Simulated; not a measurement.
# TaC (Fm-3m): phonon-mediated transition temperature

Wanted: λ, ω_log and Tc of TaC (Fm-3m). The cell shown first is a relaxed one, from steps not shown here.

Program: an electronic-structure code. Level of theory: DFT PBE, scalar-relativistic, plane waves, PseudoDojo norm-conserving pseudopotentials, in the first sound run; inputs show where later runs differ. Results are calculated unless marked as measured.

Experimental background.

“Superconductivity in centrosymmetric topological superconductor candidate TaC” (2021, arxiv:2102.02003) reports for TaC, by magnetic susceptibility (single crystal grown from Co flux, possibly slightly carbon deficient): superconducting transition temperature (Tc from magnetic susceptibility onset construction at 20 Oe) 10.3 K.

## (1) The cell after earlier relaxation steps

The structure is cubic, space group Fm-3m (No. 225). Conventional cell: a = 4.475 Å, b = 4.475 Å, c = 4.475 Å, α = 90.00°, β = 90.00°, γ = 90.00°. Nearest to Ta lie 6 C at 2.24 Å. Nearest to C lie 6 Ta at 2.24 Å. Farther neighbours are not listed.

## (2) Electron–phonon run: PseudoDojo files

The run that gives the couplings also evaluates McMillan's and Allen and Dynes's formulas and, where asked, the Eliashberg equations, over a range of μ*.

The input, input.yaml:

```yaml
crystal:
  lattice:
    - [0.0, 2.2376436779, 2.2376436779]
    - [2.2376436779, 0.0, 2.2376436779]
    - [2.2376436779, 2.2376436779, 0.0]
  atoms:
    - { symbol: Ta, position: [0.0, 0.0, 0.0] }
    - { symbol: C, position: [0.5, 0.5, 0.5] }
kpoints:
  mp_grid: { grid: [12, 12, 12] }
hamiltonian:
  xc: pbe
  pseudopotentials: { kind: nc, accuracy: standard }
scf:
  occupations: { method: methfessel_paxton, width: 0.2 }
output:
  eigenvalues: true
phonons:
  method: dfpt
  qmesh: [4, 4, 4]
  temperatures: { t_max: 1000, t_step: 50 }
  qpath:
    path:
      - [[0.0, 0.0, 0.0], [0.5, 0.0, 0.5], [0.625, 0.25, 0.625]]
      - [[0.375, 0.375, 0.75], [0.0, 0.0, 0.0], [0.5, 0.5, 0.5], [0.5, 0.25, 0.75], [0.5, 0.0, 0.5]]
    npoints: 6
  electrical_resistivity:
    mesh: [16, 16, 16]
    temperatures: [20.0, 50.0, 80.0, 100.0, 150.0, 200.0, 273.0, 300.0, 400.0, 500.0, 600.0, 800.0]
  superconductivity: { mesh: [16, 16, 16], eliashberg_equations: false }
```

Launch:

```bash
$ dft run input.yaml --threads 16 --pin off --max-ram 92160MiB --backend cuda --events-out ev --progress --plain --runs-dir out --max-vram 78GiB
```

Numbers of over 12 decimals in the logs are rounded to 6 here.

Log:

```text
Engine: dft, aarch64-unknown-linux-gnu
Pseudopotentials: kind: nc
Pseudopotential: Ta, nc, valence charge 13, recommended cutoff 789.130201 eV (normal), Ta.nc.paw (PseudoDojo's, or run here from an input of PseudoDojo's; its table is named by hamiltonian.pseudopotentials.accuracy)
Pseudopotential: C, nc, valence charge 4, recommended cutoff 1115.666836 eV (normal), C.nc.paw (PseudoDojo's, or run here from an input of PseudoDojo's; its table is named by hamiltonian.pseudopotentials.accuracy)
Functional definition: PBE
  parameter kappa = 0.804
  parameter beta = 0.066725
  exchange = pbe_x(kappa = kappa, mu = beta*pi^2/3)
  correlation = pbe_c(beta = beta)
[...]
Crystal: 2 atoms, lattice volume = 22.408 Å³
Basis set: ecut = 1115.666836 eV, 1917 PW (Γ), exchange–correlation on 72×72×72 points (8 copies of the dense FFT grid, shifted against one another)
Bands: 13, of which v1, the nominal top of the filled ones, is band 9 counted from 1 (8 counted from 0)
Symmetry: 48 space group operations
k-points: 72 of 1728
Non-local potential: Ta, projectors of the file, l = 0: 2, l = 1: 2, l = 2: 2, l = 3: 2
Non-local potential: C, projectors of the file, l = 0: 2, l = 1: 2
Initial density: superposition of atomic densities (chi_scale 0.1, normalization cell, long waves kept (reshape's long-wave potential 0.00 eV rms))
Initial wavefunctions: pseudopotential atomic-orbital guess
[...]
Functional: x = pbe(κ = 0.804, μ = 0.219515), c = pbe(β = 0.066725)
[...]
SCF iter   1: F=—  HF=-1937.664706 eV  |F-HF|=—  |Δ(HF+E_count)|=         —  Δρ=1.12e-1  dr2=3.94e0  ethr=3.10e-3  ⟨swp⟩=6.0  Hψ=13753  notcnv=0
automatic band count: the SCF goes on with 17 bands, as 13 were too few: they end inside the smearing window of the response
preconditioner: auto → none  [metal: Δε(μ)=0.066 eV  Ē_g=15.093 eV  σ=0.200 eV  W_gap=0.27  n_scr=8 (ndim 8)  ℏωp=23.5 eV  f_vac=0.000  D(μ)=0.48/eV (n_scr^D=0)  sad-step TF]
SCF iter   2: F=—  HF=-1936.722121 eV  |F-HF|=—  |Δ(HF+E_count)|=   9.43e-1  S|Δr|=    0.00e0  Δρ=3.36e-2  dr2=2.81e-1  ethr=3.10e-3  ⟨swp⟩=2.8  Hψ=2348  notcnv=0  defer=216
[...]
SCF iter   9: F=-1936.668811 eV  HF=-1936.668811 eV  |F-HF|=9.09e-13  |Δ(HF+E_count)|=  1.46e-10  S|Δr|=    0.00e0  Δρ=1.57e-7  dr2=1.61e-12  ethr=1.00e-12  ⟨swp⟩=12.2  Hψ=9884  notcnv=0
SCF 1 converged in 9 iterations: F = -1936.668811 eV  dr2 = 1.61e-12
phonons: the bands overlap, so this run is a metal and interpolates without the dipole-dipole term. If the crystal is really an insulator or semiconductor, its LO-TO splitting is missing
[...]
NSCF: frozen V_eff on 72 k-points, pencils in batches of 32, up to order 68
[...]
NSCF: frozen V_eff on 72 k-points
[...]
DFPT response loops at q = (0, 0, 0) (fractional): preconditioner auto → Kerker (q_TF=auto, 2.606 Å⁻¹) (partly filled bands, converged f_vac=0.000); β = 1.00, the filter's whole step (`scf.mixing.beta` (0.50) is not read by the response loops under this deck's `scf.mixing.preconditioner`; to damp them name `kerker` or `kerker_dos`, under which they read `scf.mixing.beta`, and type it under 1.00, their step now; both keys bind the ground state too); Anderson in place of MSR1; while a model of the screening serves, it and β = 1 on shorter waves in the place of filter and β
[...]
NSCF: frozen V_eff on 72 k-points
[...]
DFPT response loops at q = (0, 0, 0.25) (fractional): mixed as the last ones told, above
[...]
DFPT response loops at q = (0, 0, -0.5) (fractional): mixed as the last ones told, above
[...]
DFPT response loops at q = (0, 0.25, 0.25) (fractional): mixed as the last ones told, above
[...]
DFPT response loops at q = (0, 0.25, -0.5) (fractional): mixed as the last ones told, above
[...]
DFPT response loops at q = (0, 0.25, -0.25) (fractional): mixed as the last ones told, above
[...]
DFPT response loops at q = (0, -0.5, -0.5) (fractional): mixed as the last ones told, above
[...]
DFPT response loops at q = (0.25, -0.5, -0.25) (fractional): mixed as the last ones told, above
[...]
Bands: 17, of which v1, the nominal top of the filled ones, is band 9 counted from 1 (8 counted from 0)
[...]
SCF iter   1: F=—  HF=-1937.664706 eV  |F-HF|=—  |Δ(HF+E_count)|=         —  Δρ=1.12e-1  dr2=3.94e0  ethr=3.10e-3  ⟨swp⟩=6.0  Hψ=7906  notcnv=0
[...]
SCF 2 converged in 9 iterations: F = -1936.668811 eV  dr2 = 1.61e-12
[...]
SCF converged after 9 iterations
[...]
Hall coefficient in a weak field at 20 K (a third of the trace): -1.183e-10 m³/C (as a tensor it moves by 8.9 % between the two finest meshes); by each state's relaxation time: -1.252e-10 m³/C; by a constant relaxation time: -1.030e-10 m³/C
  mean free path at 50 K (of a tensor a third of its trace): 144 nm by what each carries, 104 by the Fermi surface alone
  Hall coefficient in a weak field at 50 K (a third of the trace): -1.364e-10 m³/C (as a tensor it moves by 13.3 % between the two finest meshes); by each state's relaxation time: -1.096e-10 m³/C; by a constant relaxation time: -1.027e-10 m³/C
  mean free path at 80 K (of a tensor a third of its trace): 33.3 nm by what each carries, 28.9 by the Fermi surface alone
  Hall coefficient in a weak field at 80 K (a third of the trace): -1.113e-10 m³/C (as a tensor it moves by 11.4 % between the two finest meshes); by each state's relaxation time: -1.021e-10 m³/C; by a constant relaxation time: -1.024e-10 m³/C
  mean free path at 100 K (of a tensor a third of its trace): 20.8 nm by what each carries, 19.1 by the Fermi surface alone
  Hall coefficient in a weak field at 100 K (a third of the trace): -1.041e-10 m³/C (as a tensor it moves by 10.9 % between the two finest meshes); by each state's relaxation time: -9.975e-11 m³/C; by a constant relaxation time: -1.023e-10 m³/C
  mean free path at 150 K (of a tensor a third of its trace): 11.0 nm by what each carries, 10.5 by the Fermi surface alone
  Hall coefficient in a weak field at 150 K (a third of the trace): -1.004e-10 m³/C (as a tensor it moves by 10.5 % between the two finest meshes); by each state's relaxation time: -9.824e-11 m³/C; by a constant relaxation time: -1.022e-10 m³/C
  mean free path at 200 K (of a tensor a third of its trace): 7.48 nm by what each carries, 7.20 by the Fermi surface alone
  Hall coefficient in a weak field at 200 K (a third of the trace): -1.009e-10 m³/C (as a tensor it moves by 10.3 % between the two finest meshes); by each state's relaxation time: -9.848e-11 m³/C; by a constant relaxation time: -1.022e-10 m³/C
  mean free path at 273 K (of a tensor a third of its trace): 5.04 nm by what each carries, 4.88 by the Fermi surface alone
  Hall coefficient in a weak field at 273 K (a third of the trace): -1.017e-10 m³/C (as a tensor it moves by 10.0 % between the two finest meshes); by each state's relaxation time: -9.882e-11 m³/C; by a constant relaxation time: -1.023e-10 m³/C
  mean free path at 300 K (of a tensor a third of its trace): 4.49 nm by what each carries, 4.35 by the Fermi surface alone
  Hall coefficient in a weak field at 300 K (a third of the trace): -1.019e-10 m³/C (as a tensor it moves by 9.9 % between the two finest meshes); by each state's relaxation time: -9.888e-11 m³/C; by a constant relaxation time: -1.023e-10 m³/C
  mean free path at 400 K (of a tensor a third of its trace): 3.20 nm by what each carries, 3.11 by the Fermi surface alone
  Hall coefficient in a weak field at 400 K (a third of the trace): -1.022e-10 m³/C (as a tensor it moves by 9.6 % between the two finest meshes); by each state's relaxation time: -9.894e-11 m³/C; by a constant relaxation time: -1.023e-10 m³/C
  mean free path at 500 K (of a tensor a third of its trace): 2.49 nm by what each carries, 2.42 by the Fermi surface alone
  Hall coefficient in a weak field at 500 K (a third of the trace): -1.023e-10 m³/C (as a tensor it moves by 9.4 % between the two finest meshes); by each state's relaxation time: -9.895e-11 m³/C; by a constant relaxation time: -1.023e-10 m³/C
  mean free path at 600 K (of a tensor a third of its trace): 2.04 nm by what each carries, 1.99 by the Fermi surface alone
  Hall coefficient in a weak field at 600 K (a third of the trace): -1.023e-10 m³/C (as a tensor it moves by 9.1 % between the two finest meshes); by each state's relaxation time: -9.897e-11 m³/C; by a constant relaxation time: -1.023e-10 m³/C
  mean free path at 800 K (of a tensor a third of its trace): 1.51 nm by what each carries, 1.47 by the Fermi surface alone
  Hall coefficient in a weak field at 800 K (a third of the trace): -1.024e-10 m³/C (as a tensor it moves by 8.4 % between the two finest meshes); by each state's relaxation time: -9.912e-11 m³/C; by a constant relaxation time: -1.023e-10 m³/C
  the resistivity times a path that all electrons share, by the Fermi surface of the deck's mesh alone (a third of the trace): 7.085e-16 Ω·m²
  not converged in the mesh (λ; λ_tr; the resistivity at 20 K by 7.44 %; the resistivity at 50 K by 5.58 %; the resistivity at 80 K by 3.37 %; the resistivity at 100 K by 2.28 %): between neighbouring meshes, the two finest first, λ moves by 2.17 % and 2.96 %, λ_tr by 3.97 % and 1.76 % and the resistivity by up to 7.44 % and 28.36 %; an estimate, no bound, puts it up to 2.8e-7 % above the Boltzmann equation's exact value after up to 6 iterations (at most 30 are made, fewer where the estimate is under 1.0e-6 % of each spin channel's own resistivity)
  vibrations of 64 cells: unjudged by the run; compare a larger repeat
  the changes of the potential over all sites missed a rigid shift's by 0.00 % (the site terms' by 0.00 %)
  at the force constants' own smearing the fine mesh and the k-points of their solves give squared frequencies that differ by 58.9 % of the larger at the most, at (0, 0, -0.5)
--- Superconductivity: potentials and phonons of a 4×4×4 supercell ---
  pairing by harmonic phonons, in the closed forms alone; spin fluctuations are left out, and so is spin–orbit coupling
           mesh         λ    ħω_log (meV)  μ* declared at (meV)
       16×16×16    0.7942          21.421               37.716
          8×8×8    0.7769          21.688               37.767
          4×4×4    0.7999          21.259               36.791
  λ by the species' shares of the modes' patterns: Ta 0.6164, C 0.1778
  transition temperature on the deck's mesh (K), isotropic and anisotropic, restricted to the Fermi surface (FSR) and over the full bandwidth (FBW), and the last with the density of states resolved in a narrower window:
        μ*   McMillan   Allen–Dynes      iso. FSR      iso. FBW    aniso. FSR    aniso. FBW  narrow window
      0.08     13.043        13.831             -             -             -             -              -
      0.10     11.476        12.098             -             -             -             -              -
      0.12      9.973        10.462             -             -             -             -              -
      0.13      9.248         9.681             -             -             -             -              -
      0.14      8.544         8.925             -             -             -             -              -
      0.16      7.198         7.492             -             -             -             -              -
      0.20      4.803         4.970             -             -             -             -              -
  not judged without the Eliashberg equations: between neighbouring meshes, the two finest first, λ moves by 2.17 % and 2.96 %
  vibrations of 64 cells: unjudged by the run; compare a larger repeat
  the changes of the potential over all sites missed a rigid shift's by 0.00 % (the site terms' by 0.00 %)
  at the force constants' own smearing the fine mesh and the k-points of their solves give squared frequencies that differ by 58.9 % of the larger at the most, at (0, 0, -0.5)
```

Wall time 24 s (1 × NVIDIA GB200 with 16 threads of Arm Neoverse V2, shared host); peak memory 4.1 GiB; 2.9 min of CPU time.

Numbers from this step:

| Quantity | Value |
| --- | --- |
| volume per atom | 11.20 Å³/atom |
| metallic on mesh | yes |
| gap on the k-mesh | 0 eV |
| zero-point energy | 0.1347 eV/cell |
| share of imaginary modes in the plain interpolation between solved wavevectors | 0 |
| highest frequency, solved or plainly interpolated | 648.3 cm⁻¹ |
| Debye temperature (second moment) | 801 K |
| resistivity at 300 K | 16.29 μΩ cm |
| coupling constant λ | 0.7942 |
| density of states at the Fermi level | 0.3143 states/eV a spin and cell |
| log mean phonon energy ħω_log | 21.42 meV |
| transport coupling constant λ_tr | 1.048, 1.048, 1.048 (xx, yy, zz) |
| Drude plasma energy | 8.169, 8.169, 8.169 eV (xx, yy, zz) |
| resistivity times mean free path | 7.085, 7.085, 7.085 × 10⁻¹⁶ Ω m² (xx, yy, zz) |
| second-moment phonon energy ħω₂ | 37.72 meV |
| coupling λ by branch | 0.282, 0.176, 0.16, 0.0552, 0.0543, 0.0665 (branches by rank of frequency) |

Transition temperatures:

```tsv
μ*	McMillan Tc (K)	Allen–Dynes Tc (K)
0.08	13	13.8
0.1	11.5	12.1
0.12	9.97	10.5
0.13	9.25	9.68
0.14	8.54	8.92
0.16	7.2	7.49
0.2	4.8	4.97
```

## (3) Electron–phonon run: finite displacements

Finite displacements in a supercell are the other road to force constants and couplings; here with the base functional.

This step: DFT PBE, scalar-relativistic, plane waves, PAW; PAW set soft_1.

Edit input.yaml of step 2 so:

```diff
@@ -2,5 +2,5 @@
   lattice:
-    - [0.0, 2.2376436779, 2.2376436779]
-    - [2.2376436779, 0.0, 2.2376436779]
-    - [2.2376436779, 2.2376436779, 0.0]
+    - [0.0, 2.2378791417, 2.2378791417]
+    - [2.2378791417, 0.0, 2.2378791417]
+    - [2.2378791417, 2.2378791417, 0.0]
   atoms:
@@ -12,3 +12,3 @@
   xc: pbe
-  pseudopotentials: { kind: nc, accuracy: standard }
+  pseudopotentials: { kind: paw, paw: { folder: soft_1 } }
 scf:
@@ -18,4 +18,4 @@
 phonons:
-  method: dfpt
-  qmesh: [4, 4, 4]
+  method: fd
+  supercell: [4, 4, 4]
   temperatures: { t_max: 1000, t_step: 50 }
```

Log:

```text
[...]
Crystal: 128 atoms, lattice volume = 1434.564 Å³
Basis set: ecut = 420 eV, 27941 PW (Γ), exchange–correlation on 180×180×180 points (8 copies of the dense FFT grid, shifted against one another)
Bands: 832, of which v1, the nominal top of the filled ones, is band 544 counted from 1 (543 counted from 0)
Symmetry: 3072 space group operations
k-points: 4 of 27
[...]
SCF iter   1: F=—  HF=-651863.792666 eV  |F-HF|=—  |Δ(HF+E_count)|=         —  Δρ=2.56e-8  dr2=4.75e-12  ethr=1.00e-12  ⟨swp⟩=3.0  Hψ=7722  notcnv=0
[...]
SCF iter   2: F=-651863.792666 eV  HF=-651863.792666 eV  |F-HF|=2.33e-10  |Δ(HF+E_count)|=  1.16e-10  S|Δr|=    0.00e0  Δρ=1.40e-8  dr2=1.41e-12  ethr=1.00e-12  ⟨swp⟩=2.0  Hψ=5529  notcnv=0
SCF 1 converged in 2 iterations: F = -651863.792666 eV  dr2 = 1.41e-12
[...]
Symmetry: 8 space group operations
k-points: 6 of 27 (time reversal used)
[...]
iter 1 solved again at ethr=7.93e-9 eV; its pass at ethr=3.10e-3 eV (dr2=8.63e-5 eV) is discarded
[...]
SCF iter   7: F=-651863.792623 eV  HF=-651863.792623 eV  |F-HF|=0.00e0  |Δ(HF+E_count)|=    0.00e0  S|Δr|=    0.00e0  Δρ=7.99e-9  dr2=2.76e-12  ethr=1.00e-12  ⟨swp⟩=5.0  Hψ=15495  notcnv=0
SCF 2 converged in 7 iterations: F = -651863.792623 eV  dr2 = 2.76e-12
[...]
SCF iter   7: F=-651863.792617 eV  HF=-651863.792617 eV  |F-HF|=1.16e-10  |Δ(HF+E_count)|=  1.16e-10  S|Δr|=    0.00e0  Δρ=5.53e-9  dr2=6.12e-13  ethr=1.00e-12  ⟨swp⟩=4.7  Hψ=14537  notcnv=0
SCF 3 converged in 7 iterations: F = -651863.792617 eV  dr2 = 6.12e-13
[...]
Crystal: 2 atoms, lattice volume = 22.415 Å³
Basis set: ecut = 420 eV, 411 PW (Γ), exchange–correlation on 48×48×48 points (8 copies of the dense FFT grid, shifted against one another)
Bands: 13, of which v1, the nominal top of the filled ones, is band 9 counted from 1 (8 counted from 0)
[...]
SCF iter   1: F=—  HF=-10186.341037 eV  |F-HF|=—  |Δ(HF+E_count)|=         —  Δρ=1.10e-1  dr2=3.86e0  ethr=3.10e-3  ⟨swp⟩=5.0  Hψ=4809  notcnv=0
[...]
SCF iter   2: F=—  HF=-10185.839140 eV  |F-HF|=—  |Δ(HF+E_count)|=   5.02e-1  S|Δr|=    0.00e0  Δρ=7.55e-2  dr2=1.85e0  ethr=3.10e-3  ⟨swp⟩=2.0  Hψ=1695  notcnv=0
[...]
SCF 4 converged in 8 iterations: F = -10185.371760 eV  dr2 = 2.95e-11
[...]
SCF converged after 2 iterations
[...]
vibrations of 64 cells: unjudged by the run; compare a larger repeat
[...]
--- Superconductivity: potentials and phonons of a 4×4×4 supercell ---
[...]
mesh         λ    ħω_log (meV)  μ* declared at (meV)
       16×16×16    0.7910          21.503               37.809
          8×8×8    0.7744          21.760               37.848
          4×4×4    0.7976          21.330               36.862
  λ by the species' shares of the modes' patterns: Ta 0.6136, C 0.1775
[...]
0.08     12.995        13.774             -             -             -             -              -
      0.10     11.425        12.040             -             -             -             -              -
      0.12      9.920        10.403             -             -             -             -              -
      0.13      9.194         9.621             -             -             -             -              -
      0.14      8.489         8.865             -             -             -             -              -
      0.16      7.144         7.434             -             -             -             -              -
      0.20      4.752         4.916             -             -             -             -              -
[...]
vibrations of 64 cells: unjudged by the run; compare a larger repeat
[...]
```

The job ended after 27 s (1 × NVIDIA GB200 with 16 threads; peak memory 3.9 GiB; 2.8 min of CPU time).

This step gave:

* volume per atom: 11.21 Å³/atom
* zero-point energy: 0.1349 eV/cell
* highest frequency, solved or plainly interpolated: 649 cm⁻¹
* Debye temperature (second moment): 802 K
* resistivity at 300 K: 16.2 μΩ cm
* coupling constant λ: 0.791
* density of states at the Fermi level: 0.3142 states/eV a spin and cell
* log mean phonon energy ħω_log: 21.5 meV
* transport coupling constant λ_tr: 1.043, 1.043, 1.043 (xx, yy, zz)
* Drude plasma energy: 8.168, 8.168, 8.168 eV (xx, yy, zz)
* resistivity times mean free path: 7.088, 7.088, 7.088 × 10⁻¹⁶ Ω m² (xx, yy, zz)
* second-moment phonon energy ħω₂: 37.81 meV
* coupling λ by branch: 0.28, 0.176, 0.16, 0.0552, 0.0542, 0.0662 (branches by rank of frequency)

Transition temperatures:

```tsv
μ*	McMillan Tc (K)	Allen–Dynes Tc (K)
0.08	13	13.8
0.1	11.4	12
0.12	9.92	10.4
0.13	9.19	9.62
0.14	8.49	8.87
0.16	7.14	7.43
0.2	4.75	4.92
```

[end of part 1 of 2]

[Logs are printed without paths, hosts, clocks, repeated set-up lines and the standing remarks that a program may print on its own settings, such as how far it seeks lower states.]

[Hosts, paths, dates, database ids (printed as entryN), source tags and the programs' standing remarks are cut or masked in the printed files.]
